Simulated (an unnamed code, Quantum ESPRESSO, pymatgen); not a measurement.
# NiS (Millerite): is the PBEsol cell converged?, part 2 of 2

The experiment: a structure determination of NiS (Millerite) (Canadian Mineralogist 12 253 1974; from the Crystallography Open Database) gives coordinates of symmetry R3m and, in the standard setting, a = 9.6190 Å, c = 3.1499 Å; the temperature isn't stated. Of 1 other database entry left by a screen for date, conditions and known doubts (one for each paper, copies merged, outliers from papers on other subjects dropped), 1 agrees within 0.3 % on the edges; its volume differs by -0.5 %. The database also has entries of this formula in P6_3/mmc and P6_3mc, which weren't examined. The calculations give a static lattice, without the thermal and zero-point expansion that the measured cell holds, so a cell somewhat smaller than measured can be the better one. Before PBEsol is judged against this, how far do numerical settings move its result?

Plane-wave DFT relaxations.

So far. Step 4 (PBEsol, k-mesh 7×7×7): PBEsol, k-mesh 7×7×7: volume error -6.0 %, against -6.0 % for PBEsol; the edges move by 0.25 % at most.

## (5) PBEsol, cutoff 600 eV

Level of this step: DFT, PBEsol, plane waves, PAW files of the set soft_1, scalar-relativistic, ferromagnetic start, cell and ions relaxed at zero pressure, no thermal or zero-point expansion; PAW set soft_1 (unnamed code).

This run takes the base input with another plane-wave cutoff. Stress converges more slowly with the basis than energy does, so cells feel a low cutoff first.

File input.yaml:

```yaml
crystal:
  lattice:
    - [4.8095, 2.7767661197, 1.0499666667]
    - [-4.8095, 2.7767661197, 1.0499666667]
    - [0.0, -5.5535322393, 1.0499666667]
  atoms:
    - { symbol: Ni, position: [0.00019, 0.26362, 0.00019], spin: 1.0 }
    - { symbol: Ni, position: [0.00019, 0.00019, 0.26362], spin: 1.0 }
    - { symbol: Ni, position: [0.26362, 0.00019, 0.00019], spin: 1.0 }
    - { symbol: S, position: [0.7288, 0.3916, 0.7288] }
    - { symbol: S, position: [0.7288, 0.7288, 0.3916] }
    - { symbol: S, position: [0.3916, 0.7288, 0.7288] }
magnetization:
  spin_polarized: true
kpoints:
  mp_grid: { grid: [9, 9, 9] }
scf:
  occupations: { method: fermi_dirac, width: 0.05 }
hamiltonian:
  xc: pbesol
  pseudopotentials: { kind: paw, paw: { folder: soft_1 }, xc_functional: pbe }
relax:
  f_tol: 0.01
  max_steps: 60
  cell: { stress_tol: 0.02 }
output:
  forces: true
  stress: true
basis:
  ecutwfc: 600
```

The run is started by

```console
$ dft run input.yaml --threads 4 --pin off --max-ram 10240MiB --backend cpu --events-out ev --progress --plain --runs-dir out
```

Numbers of over 12 decimals in the logs are rounded to 6 here.

What it wrote:

```text
[...]
Crystal: 6 atoms, lattice volume = 84.133 Å³
Basis set: ecut = 600 eV, 2813 PW (Γ), exchange–correlation on 96×96×96 points (8 copies of the dense FFT grid, shifted against one another)
Bands: 45, of which v1, the nominal top of the filled ones, is band 36 counted from 1 (35 counted from 0)
Symmetry: 6 space group operations
[...]
- [-4.705406, 2.716667, 1.031237]
    - [0, -5.433335, 1.031237]
  atoms:
    - { symbol: Ni, position: [0.00314014, 0.267769, 0.00314014] }
    - { symbol: Ni, position: [0.00314014, 0.00314014, 0.267769] }
    - { symbol: Ni, position: [0.267769, 0.00314014, 0.00314014] }
    - { symbol: S, position: [0.725407, 0.388337, 0.725407] }
    - { symbol: S, position: [0.725407, 0.725407, 0.388337] }
    - { symbol: S, position: [0.388337, 0.725407, 0.725407] }
[key lines of the parts left out:]
SCF converged after 10 iterations
Magnetization: 0.0000 μB (36.0000 up, 36.0000 down)
Free energy (F): -20072.451390 eV
Fermi energy:    13.236093 eV
P = ⅓ Tr σ = 0.0037 GPa (0.037 kbar)
```

Run time: 3 min. Hardware: 4 threads of Arm Neoverse V2, shared host; peak memory 1 GiB.

Conventional cell: a = 9.4108 Å (-2.16 %), c = 3.0937 Å (-1.78 %); volume 13.182 Å³ an atom; the starting moments died out.

PBEsol, cutoff 600 eV: volume error -6.0 %, against -6.0 % for PBEsol; the edges move by 0.00 % at most.

## (6) PBEsol, no spin

Spin polarisation is switched off, as a check that the run whose moments died equals one without spin.

input.yaml, the sections that differ from step 5:

```yaml
crystal:
  lattice:
    - [4.8095, 2.7767661197, 1.0499666667]
    - [-4.8095, 2.7767661197, 1.0499666667]
    - [0.0, -5.5535322393, 1.0499666667]
  atoms:
    - { symbol: Ni, position: [0.00019, 0.26362, 0.00019] }
    - { symbol: Ni, position: [0.00019, 0.00019, 0.26362] }
    - { symbol: Ni, position: [0.26362, 0.00019, 0.00019] }
    - { symbol: S, position: [0.7288, 0.3916, 0.7288] }
    - { symbol: S, position: [0.7288, 0.7288, 0.3916] }
    - { symbol: S, position: [0.3916, 0.7288, 0.7288] }
scf:
  occupations: { method: fermi_dirac, width: 0.05 }
  max_iter: 80
relax:
  f_tol: 0.01
  max_steps: 30
  cell: { stress_tol: 0.02 }
# kpoints, hamiltonian, output: as in step 5
# magnetization: removed
# basis: removed
```

What it wrote:

```text
[...]
Crystal: 6 atoms, lattice volume = 84.133 Å³
Basis set: ecut = 420 eV, 1659 PW (Γ), exchange–correlation on 80×80×80 points (8 copies of the dense FFT grid, shifted against one another)
Bands: 44, of which v1, the nominal top of the filled ones, is band 36 counted from 1 (35 counted from 0)
Symmetry: 6 space group operations
[...]
k-points: 85 of 729 (time reversal used)
[...]
- [4.705485, 2.716713, 1.031254]
    - [-4.705485, 2.716713, 1.031254]
    - [0, -5.433426, 1.031254]
  atoms:
    - { symbol: Ni, position: [0.00311979, 0.267768, 0.00311979] }
    - { symbol: Ni, position: [0.00311979, 0.00311979, 0.267768] }
    - { symbol: Ni, position: [0.267768, 0.00311979, 0.00311979] }
    - { symbol: S, position: [0.725421, 0.388351, 0.725421] }
    - { symbol: S, position: [0.725421, 0.725421, 0.388351] }
    - { symbol: S, position: [0.388351, 0.725421, 0.725421] }
[key lines of the parts left out:]
SCF converged after 8 iterations
Free energy (F): -20072.438688 eV
Fermi energy:    13.236765 eV
P = ⅓ Tr σ = 0.0105 GPa (0.105 kbar)
```

Elapsed: 47 s, on 4 threads; peak memory 0.54 GiB.

Conventional cell: a = 9.4110 Å (-2.16 %), c = 3.0938 Å (-1.78 %); volume 13.183 Å³ an atom.

PBEsol, no spin: volume error -6.0 %, against -6.0 % for PBEsol; the edges move by 0.00 % at most, and both runs are without moments.

## (7) PBEsol, at most 2 steps

The next run changes the settings shown in the input.

input.yaml, the sections that differ from step 6:

```yaml
crystal:
  lattice:
    - [4.8095, 2.7767661197, 1.0499666667]
    - [-4.8095, 2.7767661197, 1.0499666667]
    - [0.0, -5.5535322393, 1.0499666667]
  atoms:
    - { symbol: Ni, position: [0.00019, 0.26362, 0.00019], spin: 1.0 }
    - { symbol: Ni, position: [0.00019, 0.00019, 0.26362], spin: 1.0 }
    - { symbol: Ni, position: [0.26362, 0.00019, 0.00019], spin: 1.0 }
    - { symbol: S, position: [0.7288, 0.3916, 0.7288] }
    - { symbol: S, position: [0.7288, 0.7288, 0.3916] }
    - { symbol: S, position: [0.3916, 0.7288, 0.7288] }
magnetization:
  spin_polarized: true
relax:
  f_tol: 0.01
  max_steps: 2
  cell: { stress_tol: 0.02 }
# kpoints, scf, hamiltonian, output: as in step 6
```

What it wrote:

```text
The last accepted step is kept in <dir> (removed where the run ends without a failure and the disk answers)
Engine: dft, aarch64-unknown-linux-gnu
Pseudopotentials: kind: paw
Pseudopotential: Ni, paw, valence charge 18, recommended cutoff 420 eV (normal), soft_1/Ni.paw
Pseudopotential: S, paw, valence charge 6, recommended cutoff 420 eV (normal), soft_1/S.paw
Functional definition: PBEsol
  exchange = pbesol_x
  correlation = pbesol_c
Crystal: 6 atoms, lattice volume = 84.133 Å³
Basis set: ecut = 420 eV, 1659 PW (Γ), exchange–correlation on 80×80×80 points (8 copies of the dense FFT grid, shifted against one another)
Bands: 45, of which v1, the nominal top of the filled ones, is band 36 counted from 1 (35 counted from 0)
Symmetry: 6 space group operations
Space group: R3m (ITA 160), of the structure as read, at distance tolerance 4.4e-5 Å
Magnetic group: BNS 160.65 (UNI 1295), of the structure as read, at distance tolerance 4.4e-5 Å
k-points: 85 of 729 (time reversal used)
Non-local potential: Ni, projectors of the file, l = 0: 3, l = 1: 2, l = 2: 3, l = 3: 1
Non-local potential: S, projectors of the file, l = 0: 2, l = 1: 2, l = 2: 1
PAW form: soft (Blöchl's): semilocal exchange-correlation on the pseudo side does not see the compensation charge
PAW frozen core: Ni, regenerated for the run's functional, and the local potential with it (the file was generated under x = pbe(κ = 0.804, μ = 0.219515), c = pbe(β = 0.066725))
PAW frozen core: S, regenerated for the run's functional, and the local potential with it (the file was generated under x = pbe(κ = 0.804, μ = 0.219515), c = pbe(β = 0.066725))
PAW one-centre angular grid: Ni, 590 points (default); XC on 64 Gauss nodes
PAW one-centre angular grid: S, 110 points (default); XC on 64 Gauss nodes
Initial density: superposition of atomic densities (chi_scale 0.1, normalization cell)
Starting moments: Σ|m| = 3 μB on 3 of 6 sites
Initial wavefunctions: pseudopotential atomic-orbital guess
Functional: x = pbesol(κ = 0.804, μ = 0.123457), c = pbesol(β = 0.046)
iter 1 solved again at ethr=1.17e-3 eV; its pass at ethr=3.10e-3 eV (dr2=8.43e-1 eV) is discarded
SCF iter   1: F=—  HF=-20067.757937 eV  |F-HF|=—  |Δ(HF+E_count)|=         —  Δρ=3.24e-2 (↑3.24e-2 ↓2.94e-2)  dr2=8.77e-1  dr2_m=3.57e-1  M=2.066 μB ∫|m|=2.183 μB  β_m=0.30  ethr=1.17e-3  ⟨swp⟩=1.6  Hψ=41623  notcnv=0
Mixer restart at iter 1: flushing history
preconditioner: auto → Kerker (q_TF=auto, 2.658 Å⁻¹)  [metal: Δε(μ)=0.004 eV  Ē_g=8.459 eV  σ=0.050 eV  W_gap=0.02  n_scr=30 (ndim 8)  ℏωp=28.0 eV  f_vac=0.000  D(μ)=4.96/eV (n_scr^D=42)]
spin=Collinear: Kerker preconditioning applied to the charge; magnetization (m = ρ↑ − ρ↓) channel mixes plain (no charge-response kernel on spin).
[...]
Step failed. What follows is not a result of the run: it is the report of the last solve that finished, which converged after 13 SCF iterations.
Magnetization: -0.0000 μB (36.0000 up, 36.0000 down)
Absolute magnetization: 0.0000 μB (∫|ρ↑−ρ↓|, with the PAW one-centre terms)
Spin contamination: 0.0000 ħ² per cell (⟨S²⟩ above its minimum at these occupations)
Per-site moments (μB) at R_I (Å): [(-1.1404368115421104e-8, 0.921167), (-1.1404368048216885e-8, 0.921167), (-1.1404367944572451e-8, 0.921167), (8.27165854601075e-10, 0.921167), (8.271657714762177e-10, 0.921167), (8.271656571841572e-10, 0.921167)]
Free energy (F): -20072.410109 eV
Harris-Foulkes:  -20072.410109 eV  (|F-HF|=3.64e-12)
Internal energy: -20072.384403 eV  (E = F + TS)
E sigma→0 (E₀):  -20072.397256 eV
Entropy (-TS):   -0.025707 eV (-4.284 meV/atom)
Fermi energy:    12.692205 eV
--- Per-component energies (eV) ---
  E_band       = -1078.735347
  E_kinetic    = 1340.466521
  E_local      = -11984.610986  (includes V_loc(G=0)·N_el)
  E_nonlocal   = -240.712481
  E_hartree    = 6156.407775
  E_xc         = -601.833502
  E_vxc        = -685.815337  (∫ρ·V_xc dr)
  E_paw        = -6643.758578  (= ΣΔE_a)
  E_vpaw       = -1820.880884  (= ΣTr[D̂ρ^β])
  E_aug_tail   = 0.001970  (compensation charges beyond the density's cutoff)
  E_ewald      = -8099.122837
  E_core_change = 0.777716  (= ΣΔE_core)
  E_smearing   = -0.025707  (= −TS)
  E_closure    = -0.000000  (closes the sum)
  Σ components = -20072.410109   (vs F -20072.410109, Δ=0.00e0)
--- Forces (eV/Å), atoms counted from 1 ---
  atom   1  Ni     0.01098391    -0.00634156     0.02862039
  atom   2  Ni    -0.00000000     0.01268313     0.02862039
  atom   3  Ni    -0.01098391    -0.00634156     0.02862039
  atom   4  S     -0.07804986     0.04506211    -0.02862058
  atom   5  S     -0.00000000    -0.09012422    -0.02862058
  atom   6  S      0.07804986     0.04506211    -0.02862058
  max |Σ_I F_I| component: 5.75e-7 eV/Å
--- Stress (GPa, compression-positive) ---
       -4.080271       0.000000       0.000000
        0.000000      -4.080271       0.000000
        0.000000       0.000000      -3.722984
  P = ⅓ Tr σ = -3.9612 GPa (-39.612 kbar)
--- Band table (eV; the first three rows and the last of 170) ---
  k-point 0 ↑: bands = [... 32 lower, 11.0884, 11.7239, 12.5293, 13.4766, 13.4766, 13.6451, 13.6451, 16.7440, ... 5 higher]
  k-point 1 ↑: bands = [... 32 lower, 11.1205, 11.8028, 12.1359, 12.7731, 12.8037, 13.8248, 13.8611, 17.5096, ... 5 higher]
  k-point 2 ↑: bands = [... 32 lower, 11.2068, 11.6271, 11.9416, 12.1453, 12.1482, 13.7750, 13.8888, 17.7023, ... 5 higher]
  k-point 84 ↓: bands = [... 32 lower, 11.1606, 11.2676, 11.8671, 11.9950, 13.0239, 13.2002, 14.0764, 16.2465, ... 5 higher]
End of that report.
this run last wrote the structure of step 2 to <dir>
Error: variable-cell relaxation did not converge after 2 steps: max|allowed force component| = 9.01e-2 eV/Å (threshold 1.0e-2), largest principal stress residual = 4.02e0 GPa on the free part of the cell (threshold 2.0e-2). Raise `relax.max_steps` over both its present limit and 2, loosen the thresholds, or start from a cell closer to the target (`relax.cell.p_target` or `relax.cell.sigma_target`). Where this run's directory can be resumed (`checkpoint.write`), a resume goes on for up to `relax.max_steps` more
```

The job ended after 48 s (4 threads; peak memory 0.71 GiB).

The run stopped without converging, so none of its numbers is a property of the system.

The program's message: “Error: variable-cell relaxation did not converge after 2 steps: max|allowed force component| = 9.01e-2 eV/Å (threshold 1.0e-2), largest principal stress residual = 4.02e0 GPa on the free part of the c …”

The fault put into the input: too few relaxation steps (max_steps = 2).

The walk stopped before its thresholds were met. The cure is a larger step limit or a restart from the last geometry.

## (8) All runs together

| run | Δa (%) | Δc (%) | c/a | ΔV (%) | largest atom shift from the start (Å) | wall time |
| --- | --- | --- | --- | --- | --- | --- |
| PBEsol | -2.16 | -1.78 | 0.3287 | -6.0 | 0.012 | 2.3 min |
| PBEsol, k-mesh 4×4×4 | -2.24 | -1.78 | 0.3290 | -6.1 | 0.013 | 20 s |
| PBEsol, k-mesh 7×7×7 | -2.28 | -1.53 | 0.3300 | -6.0 | 0.012 | 66 s |
| PBEsol, cutoff 600 eV | -2.16 | -1.78 | 0.3287 | -6.0 | 0.012 | 3 min |
| PBEsol, no spin | -2.16 | -1.78 | 0.3287 | -6.0 | 0.012 | 47 s |

The measured c/a is 0.3275. Shifts are changes of fractional coordinates times the final cell. The unnamed code times are on 4 threads of Arm Neoverse V2, shared host.

## (9) Outcome

```json
{"measured volume": "14.022 Å³ an atom", "PBEsol, base settings": "13.183 Å³ an atom (-6.0 %)", "range over the runs of the table": "-6.1 to -6.0 %"}
```

In words: Among the runs of the table, settings move the PBEsol volume by 0.1 points at most (PBEsol, k-mesh 4×4×4) and single edges by 0.25 %, against a volume error of -6.0 % in the base run. A higher cutoff moves no edge by more than 0.01 %; the mesh wasn't tightened in the runs shown. Thermal and zero-point motion add to the measured volume, from a few tenths of a percent in stiff or open networks to a few percent in soft salts, soft metals and crystals of the lightest elements. A static lattice lacks it, so the fair target lies below the measured volume, by an amount that wasn't calculated. The other entries differ from the reference by up to 0.5 % in volume. The series held 14 more runs that this account leaves out, of which 5 used unsound settings on purpose and 3 others didn't finish. Their results may lie outside the ranges given here.

[Logs are printed without paths, hosts, clocks, repeated set-up lines and the standing remarks that a program may print on its own settings, such as how far it seeks lower states.]

[Hosts, paths, dates, database ids (printed as entryN), source tags and the programs' standing remarks are cut or masked in the printed files.]

[Quantum ESPRESSO's closing line is left out.]

[This study's Quantum ESPRESSO runs used version 7.5.]
